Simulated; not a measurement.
## Formation energy and levels of the self-interstitial F_i (8-fold void) in NaF (Fm-3m)

Wanted: the transition levels of a self-interstitial in NaF (Fm-3m), from a cell of 54 host atoms with 1 F put in.

Main program and level: unnamed code; place-levels on HSE06 runs: charge-transition levels and formation energies with image-charge correction and potential alignment at the atomic sites.

Report form: the programs' logs are mostly left out.

### 1. Set-up

The cell holds 55 atoms: 27 Na and 28 F. Its edges and angles: a = 9.816 Å, b = 9.816 Å, c = 9.816 Å, α = 60.0°, β = 60.0°, γ = 60.0°. It derives from NaF (space group Fm-3m). Nearest the centre at fractional (0.250, 0.250, 0.917): F55 at 0.00 Å, Na25 at 2.00 Å, F2 at 2.00 Å, Na7 at 2.00 Å, Na19 at 2.00 Å, F12 at 2.00 Å, F24 at 2.00 Å, F6 at 2.00 Å.

Structure file:

```xyz
55
Lattice="0.0000 6.9412 6.9412 6.9412 0.0000 6.9412 6.9412 6.9412 0.0000" Properties=species:S:1:pos:R:3 pbc="T T T"
Na    0.0000    0.0000    0.0000
F     2.3137    2.3137    2.3137
Na    2.3137    2.3137    0.0000
F     4.6275    4.6275    2.3137
Na    4.6275    4.6275    0.0000
F     6.9412    6.9412    2.3137
Na    2.3137    0.0000    2.3137
F     4.6275    2.3137    4.6275
Na    4.6275    2.3137    2.3137
F     6.9412    4.6275    4.6275
Na    6.9412    4.6275    2.3137
F     9.2550    6.9412    4.6275
Na    4.6275    0.0000    4.6275
F     6.9412    2.3137    6.9412
Na    6.9412    2.3137    4.6275
F     9.2550    4.6275    6.9412
Na    9.2550    4.6275    4.6275
F    11.5687    6.9412    6.9412
Na    0.0000    2.3137    2.3137
F     2.3137    4.6275    4.6275
Na    2.3137    4.6275    2.3137
F     4.6275    6.9412    4.6275
Na    4.6275    6.9412    2.3137
F     6.9412    9.2550    4.6275
Na    2.3137    2.3137    4.6275
F     4.6275    4.6275    6.9412
Na    4.6275    4.6275    4.6275
F     6.9412    6.9412    6.9412
Na    6.9412    6.9412    4.6275
F     9.2550    9.2550    6.9412
Na    4.6275    2.3137    6.9412
F     6.9412    4.6275    9.2550
Na    6.9412    4.6275    6.9412
F     9.2550    6.9412    9.2550
Na    9.2550    6.9412    6.9412
F    11.5687    9.2550    9.2550
Na    0.0000    4.6275    4.6275
F     2.3137    6.9412    6.9412
Na    2.3137    6.9412    4.6275
F     4.6275    9.2550    6.9412
Na    4.6275    9.2550    4.6275
F     6.9412   11.5687    6.9412
Na    2.3137    4.6275    6.9412
F     4.6275    6.9412    9.2550
Na    4.6275    6.9412    6.9412
F     6.9412    9.2550    9.2550
Na    6.9412    9.2550    6.9412
F     9.2550   11.5687    9.2550
Na    4.6275    4.6275    9.2550
F     6.9412    6.9412   11.5687
Na    6.9412    6.9412    9.2550
F     9.2550    9.2550   11.5687
Na    9.2550    9.2550    9.2550
F    11.5687   11.5687   11.5687
F     8.0981    8.0981    3.4706
```

The host's dielectric constants go in as inputs: 1.90 for the electrons alone, 5.29 with the ions, computed on the host (DFPT, PBEsol).

The cell's shortest repeat is 9.8 Å.

### 2. The runs of each charge state

Levels follow from differences of total energies between charge states, each relaxed by itself.

Each atom starts 0.05 Å or so off its site in a random direction: a symmetric start keeps its symmetry, and would miss off-centre moves and Jahn–Teller distortions. Forces are taken at one point at (¼, ¼, ¼). The cell holds 1 electron more than the neutral one, with a uniform background that keeps it neutral on the whole.

One of the inputs; charge, spin and start change from state to state.

Contents of qm1.relax/input.yaml:

```yaml
crystal:
  lattice:
    - [0.0, 2.31374787, 2.31374787]
    - [2.31374787, 0.0, 2.31374787]
    - [2.31374787, 2.31374787, 0.0]
  atoms:
    - { symbol: Na, position: [0.0, 0.0, 0.0] }
    - { symbol: F, position: [0.5, 0.5, 0.5] }
  supercell: [3, 3, 3]
  defects: [{ interstitial: { symbol: F, position: [0.25, 0.25, 0.916667] } }]
total_charge: -1
basis:
  ecutwfc: 420
  xc_grid: 2
hamiltonian:
  xc: pbesol
kpoints:
  mp_grid: { grid: [1, 1, 1], shift: [0.25, 0.25, 0.25] }
scf:
  occupations: { method: fixed }
  max_iter: 80
output:
  forces: true
  charged_corrections:
    epsilon: 1.9
    static_epsilon: 5.29
    defect_position: [0.25, 0.25, 0.916667]
relax:
  f_tol: 0.02
  max_steps: 60
  random_displacement: { amplitude: 0.05, seed: 9761 }
checkpoint:
  write: "../qm1.relax.run"
  compress: false
  write_wavefunctions: true
  write_every: 100000
```

Run with:

```bash
$ dft run input.yaml --threads 32 --pin off --max-ram 84787MiB --backend cuda --events-out ev --progress --plain --runs-dir out --max-vram 78GiB
```

Exact exchange opens the gap and lessens the self-interaction that spreads bound carriers; this run is a single point that starts from the saved hybrid relaxation.

The run of this state that the levels use, under HSE06:

Contents of qm1.hybq/input.yaml:

```yaml
crystal:
  checkpoint: "../qm1.hrelax.run"
  host: checkpoint
total_charge: -1
basis:
  ecutwfc: 420
  xc_grid: 2
hamiltonian:
  xc: hse06
kpoints:
  mp_grid: { grid: [1, 1, 1], shift: [0.25, 0.25, 0.25] }
scf:
  occupations: { method: fermi_dirac, width: 0.01 }
  max_iter: 80
output:
  forces: true
  charged_corrections:
    epsilon: 1.9
    static_epsilon: 5.29
    defect_position: [0.25, 0.25, 0.916667]
  eigenvalues: true
checkpoint:
  read: "../qm1.hrelax.run"
  write: "../qm1.hybq.run"
  compress: false
  write_wavefunctions: false
  write_every: 100000
```

Relaxations under PBEsol at one point at (¼, ¼, ¼); times on 1 × NVIDIA GB200 with 32 threads of Arm Neoverse V2, shared host:

| charge | moment (μB) | occupations | outcome | steps | largest displacement against the far atoms (Å) | time |
| --- | --- | --- | --- | --- | --- | --- |
| −1 | 0 | fixed | converged | 5 | 0.44 | 2.8 s |
| 0 | 1 | fixed | converged | 8 | 1.05 | 6.6 s |
| +1 | 0 | fixed | not converged | - | - | 2 s |
| +1 | 0 | fermi-dirac | converged | 18 | 1.92 | 12 s |

Relaxations under HSE06 at the zone centre alone; times on 1 × NVIDIA GB200 with 32 threads of Arm Neoverse V2, shared host:

| charge | moment (μB) | occupations | outcome | steps | largest displacement against the far atoms (Å) | time |
| --- | --- | --- | --- | --- | --- | --- |
| −1 | 0 | fixed | converged | 1 | 0.44 | 3 s |
| 0 | 1 | fixed | converged | 4 | 1.08 | 16 s |
| +1 | 0 | fermi-dirac | converged | 4 | 1.96 | 8.6 s |

Single points under HSE06 at one point at (¼, ¼, ¼); times on 1 × NVIDIA GB200 with 32 threads of Arm Neoverse V2, shared host:

| charge | moment (μB) | occupations | outcome | time |
| --- | --- | --- | --- | --- |
| −1 | 0 | fermi-dirac | converged | 4.5 s |
| 0 | 1 | fermi-dirac | converged | 7.2 s |
| +1 | 0 | fermi-dirac | converged | 5.3 s |

Distances (Å) from F55 to the nearest atoms after relaxation with HSE06:

| charge | moment (μB) | 1. | 2. | 3. | 4. | 5. | 6. |
| --- | --- | --- | --- | --- | --- | --- | --- |
| −1 | 0 | Na 2.04 | Na 2.04 | Na 2.04 | Na 2.04 | F 2.44 | F 2.44 |
| 0 | 1 | F 1.83 | Na 2.11 | Na 2.11 | Na 2.11 | F 2.66 | F 2.67 |
| +1 | 0 | F 1.68 | Na 2.39 | Na 2.39 | Na 2.40 | Na 2.40 | Na 2.69 |

### 3. place-levels, HSE06, the zone centre alone

qm1.hyb/input.yaml, as its differences from qm1.hybq/input.yaml of step 2:

```diff
@@ -10,3 +10,3 @@
 kpoints:
-  mp_grid: { grid: [1, 1, 1], shift: [0.25, 0.25, 0.25] }
+  mp_grid: { grid: [1, 1, 1] }
 scf:
@@ -21,5 +21,6 @@
   eigenvalues: true
+  eigenstates: { localisation: true }
 checkpoint:
   read: "../qm1.hrelax.run"
-  write: "../qm1.hybq.run"
+  write: "../qm1.hyb.run"
   compress: false
```

Elapsed: 3 s, on 1 × NVIDIA GB200 with 32 threads of Arm Neoverse V2, shared host; peak memory 1.4 GiB.

Contents of levels.hyb.yaml:

```yaml
host:
  run: host.hyb.run
states: [qm1.hyb.run, q0_M1.hyb.run, qp1.hyb.run]
geometry_from:
  qm1.hyb.run: qm1.hrelax.run
  q0_M1.hyb.run: q0_M1.hrelax.run
  qp1.hyb.run: qp1.hrelax.run
chemical_potentials:
  F:
    energy: -805.249335
    dataset: <sha256 of the dataset>
```

Run with:

```bash
$ dft place-levels levels.hyb.yaml -- --threads 32 --pin off --max-ram 84787MiB
```

Wall time 0.18 s (32 threads).

The input was rejected at the start.

The program's message: “Error: states: the alignment at the far atoms does not stand for every charged run (states[2] (qp1.hyb.run): no potential alignment: what the cell's atoms and the host's sites leave over but for stray …”

### 4. Levels against the band edges, HSE06, the zone centre alone

qm1.hyb/input.yaml is that of step 3.

The job ended after 3 s (1 × NVIDIA GB200 with 32 threads; peak memory 1.4 GiB).

levels.hyb.yaml is levels.hyb.yaml with these lines changed:

```diff
-states: [qm1.hyb.run, q0_M1.hyb.run, qp1.hyb.run]
+states: [qm1.hyb.run, q0_M1.hyb.run]
-  qp1.hyb.run: qp1.hrelax.run
```

Under HSE06 the gap is 8.51 eV, (0/−1) 3.52 eV.

### 5. place-levels, HSE06, one point at (¼, ¼, ¼)

Contents of levels.hybq.yaml:

```yaml
host:
  run: host.hybq.run
states: [qm1.hybq.run, q0_M1.hybq.run, qp1.hybq.run]
geometry_from:
  qm1.hybq.run: qm1.hrelax.run
  q0_M1.hybq.run: q0_M1.hrelax.run
  qp1.hybq.run: qp1.hrelax.run
chemical_potentials:
  F:
    energy: -805.249335
    dataset: <sha256 of the dataset>
```

Run with:

```bash
$ dft place-levels levels.hybq.yaml -- --threads 32 --pin off --max-ram 84787MiB
```

The job ended after 0.14 s (32 threads).

The program refused the input before any cycle.

The program's message: “Error: states: the alignment at the far atoms does not stand for every charged run (states[2] (qp1.hybq.run): no potential alignment: what the cell's atoms and the host's sites leave over but for stra …”

### 6. place-levels, HSE06, one point at (¼, ¼, ¼)

A charged cell interacts with its images and the background, and its potential has another zero than the host's. place-levels removes the first by a point-charge model, screened by the static dielectric constant since the ions have relaxed around the charge, and the second by comparing potentials at atoms far from the defect.

The host is a run of the defect-free crystal in the same cutoffs, grids and k-points, so that basis and sampling errors cancel in part in the differences. The host is run in a cell of 2 atoms on a matching mesh. Its band edges are searched through the zone by a band path, so the gap is smaller than, or equal to, that on the mesh. Chemical potentials are energies per atom of F (F2 molecule), run with the same functional and cutoff.

levels.hybq.yaml, the sections that differ from step 5:

```yaml
states: [qm1.hybq.run, q0_M1.hybq.run]
geometry_from:
  qm1.hybq.run: qm1.hrelax.run
  q0_M1.hybq.run: q0_M1.hrelax.run
# host, chemical_potentials: as in step 5
```

It took 0.12 s on 32 threads.

Under HSE06 the gap is 8.50 eV, (0/−1) 3.52 eV.

Levels between the charges placed, in eV above the valence top:

|  | gap (eV) | (0/−1) |
| --- | --- | --- |
| HSE06 | 8.50 | 3.52 |

Corrections by state:

| charge | moment (μB) | image terms and alignment (eV) | band filling (eV) | ε used | over the lowest of its charge, as the program ranks them, band filling apart (eV) |
| --- | --- | --- | --- | --- | --- |
| 0 | 1.0 | 0.000 | - | - | 0.000 |
| −1 | 0.0 | 0.391 | - | 5.29 | 0.000 |

From the program's caveats on the states, each cut to its opening words:

- charge 0 (1 μB): its alignment with the host at atomic sites is doubtful: the mean over the far sites moves by +0.0909 eV from their farther parts to their nearer, more than [...]
- charge 0 (1 μB): its displacements don't fall off away from the defect: farther atoms stand 0.022 Å off the host's places
- charge 0 (1 μB): flagged: stability check not made
- charge −1: how wide its charge is, is not read beside other atoms or cores, and a band state would take no correction
- charge −1: its alignment with the host at atomic sites is doubtful: the mean over the far sites moves by +0.1795 eV from their farther parts to their nearer, more than [...]
- charge −1: its displacements don't fall off away from the defect: farther atoms stand 0.024 Å off the host's places

Chemical potentials of the elements' reference phases, run alike. Formation energy by charge state (elemental references; gap 8.50 eV):

| charge | at valence top (eV) | at conduction bottom (eV) | correction included (eV) |
| --- | --- | --- | --- |
| 0 | 1.28 | 1.28 | 0.00 |
| −1 | 4.80 | -3.71 | 0.39 |

Fermi level (eV), lowest formation energy (eV) and a bar from the least value:
```
     0.00       1.28 ##############################
     0.77       1.28 ##############################
     1.54       1.28 ##############################
     2.32       1.28 ##############################
     3.09       1.28 ##############################
     3.86       0.93 ############################
     4.64       0.15 #######################
     5.41      -0.62 ###################
     6.19      -1.39 ##############
     6.96      -2.16 #########
     7.73      -2.94 #####
     8.50      -3.71
```

### 7. Placing the levels, PBE0 form with 0.526 exact exchange

PBE0 form with 0.526 exact exchange on the same structure is run to see how far the result rests on the functional.

qm1.hyb2/input.yaml, as its differences from qm1.hyb/input.yaml of step 4:

```diff
@@ -8,3 +8,3 @@
 hamiltonian:
-  xc: hse06
+  xc: { preset: pbe0, exx: 0.526 }
 kpoints:
@@ -21,6 +21,5 @@
   eigenvalues: true
-  eigenstates: { localisation: true }
 checkpoint:
   read: "../qm1.hrelax.run"
-  write: "../qm1.hyb.run"
+  write: "../qm1.hyb2.run"
   compress: false
```

Wall time 3.7 s (1 × NVIDIA GB200 with 32 threads); peak memory 1.5 GiB.

Contents of levels.hyb2.yaml:

```yaml
host:
  run: host.hyb2.run
states: [qm1.hyb2.run, q0_M1.hyb2.run, qp1.hyb2.run]
geometry_from:
  qm1.hyb2.run: qm1.hrelax.run
  q0_M1.hyb2.run: q0_M1.hrelax.run
  qp1.hyb2.run: qp1.hrelax.run
```

Run with:

```bash
$ dft place-levels levels.hyb2.yaml -- --threads 32 --pin off --max-ram 84787MiB
```

Run time: 0.17 s. Hardware: 32 threads.

The program refused the input before any cycle.

The program's message: “Error: states: the alignment at the far atoms does not stand for every charged run (states[2] (qp1.hyb2.run): no potential alignment: what the cell's atoms and the host's sites leave over but for stra …”

### 8. place-levels, PBE0 form with 0.526 exact exchange

qm1.hyb2/input.yaml is that of step 7.

Run time: 3.7 s. Hardware: 1 × NVIDIA GB200 with 32 threads; peak memory 1.5 GiB.

Contents of levels.hyb2.yaml:

```yaml
host:
  run: host.hyb2.run
states: [qm1.hyb2.run, q0_M1.hyb2.run]
geometry_from:
  qm1.hyb2.run: qm1.hrelax.run
  q0_M1.hyb2.run: q0_M1.hrelax.run
```

The job ended after 0.12 s (32 threads).

Under PBE0 form with 0.526 exact exchange the gap is 12.63 eV, (0/−1) 5.90 eV.

### 9. Cost and result

Levels between neighbouring charges, in eV above each run's own valence top:

|  | gap (eV) | (0/−1) | GPU time a state at this stage (restarts are quicker than cold starts) |
| --- | --- | --- | --- |
| HSE06, zone centre alone | 8.51 | 3.52 | 5.1 s |
| HSE06, (¼, ¼, ¼) | 8.50 | 3.52 | 5.7 s |
| PBE0 form with 0.526 exact exchange on HSE06 structures, zone centre alone | 12.63 | 5.90 | 5 s |

### 10. Outcome

| Item | Value |
| --- | --- |
| gap of the host | 8.50 eV (HSE06) |
| level (0/minus 1) | 3.52 eV above the valence top |
| lowest of the charges placed, just above the valence top (0.02 eV) | 0 |
| lowest of the charges placed, just below the conduction bottom (0.02 eV) | −1 |
| lowest formation energy at mid-gap of the charges run, elemental references | 0.54 eV |

In words: Of the charges placed (−1 and 0), the lowest changes at 3.52 eV (0/−1) above the valence top, in a gap of 8.50 eV. Charges above 0 and below −1 were not placed, so these runs say nothing of levels that involve them. States placed: 0 at 1 μB; −1 at 0 μB. Other spin states or structures, where not listed, weren't placed. At charge 0 and +1 the atom put in ends up to 1.9 Å from its starting place, so the name tells the start alone and the levels can join different sites. Charge +1 was tried but is not among the states placed, though a run of it finished at this stage. The program doubts the alignment of potentials for at least one state, a sign that the cell is small. What this leaves open: one k-point off the zone centre stands for the whole zone; where a gas molecule sets a chemical potential or the host's formation energy, its binding is uncorrected.

[Logs are printed without paths, hosts, clocks, repeated set-up lines and the standing remarks that a program may print on its own settings, such as how far it seeks lower states.]

[Hosts, paths, dates, database ids (printed as entryN), source tags and the programs' standing remarks are cut or masked in the printed files.]

[Where a table of states has a column of steps, it counts the stored structures, which are thinned; the runs took as many ionic steps or more.]

[A defect's name tells the site on which it was built; relaxed atoms can leave that site.]

[For some hosts the program warned that the k-mesh of the response run may be too coarse for force constants and the static dielectric constant; such warnings are not shown here.]
